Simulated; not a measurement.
# Calculated records

## How FeS2 absorbs and reflects light

It takes space group Pa-3 (No. 205, cubic). Conventional cell: a = 5.418 Å, b = 5.418 Å, c = 5.418 Å, α = 90.00°, β = 90.00°, γ = 90.00°. Fe has 6 S at 2.26 Å nearest. Nearest to S lie 1 S at 2.16 Å and 3 Fe at 2.26 Å. Farther neighbours and most contacts between anions are not listed.

- method: DFT, PBE, plane-wave PAW, default files, scalar-relativistic, independent-particle optical response without local fields
- program: unnamed code
- settings: response mesh 4×4×4, line width 0.15 eV, cutoff 420 eV, Fermi-Dirac occupations, smearing width 0.05 eV
- cost: 1 run, 32 s in all on 4 threads of Intel Xeon Platinum 8488C (Sapphire Rapids), shared host (the runs of this entry)
- notes: This run has no spin polarisation, although Fe can carry a moment. Excitons and phonon-assisted transitions are missing, and so are local fields; PBE gaps are as a rule too small, which pulls the onset down and ε∞ up. Distinct maxima of Im ε, read by a parabola through the highest points, lie at 2.05 eV (32), 3.52 eV (19), 7.24 eV (8.7) and 9.43 eV (8.0). The run has no spin polarisation; magnetic order or correlation, untested here, could change the spectrum.
- electronic dielectric constant ε∞, mean over x, y and z (by symmetry where fewer were run) (independent particles): 20.6
- absorption onset, first axis (α over 10⁴ cm⁻¹, or the direct gap if that lies higher): 1.24 eV
- main peak of Im epsilon, first axis: 2.05 eV
- photocurrent from vertical transitions in a film 500 nm thick on a perfect mirror (two passes), AM1.5G, no front reflection, all carriers collected: 41.2 mA/cm²

At this level (PBE, independent particles) FeS2 has ε∞ = 20.6 and n = 4.78 at 1550 nm; absorption sets in near 1.2 eV, and Im ε peaks at 2.0 eV. The absorption coefficient passes 10⁴ cm⁻¹ only at 1.24 eV, 0.61 eV above the least direct gap: the lowest transitions are weak or forbidden for this polarisation, or few states take part.

[Hosts, paths, dates, database ids (printed as entryN), source tags and the programs' standing remarks are cut or masked in the printed files.]
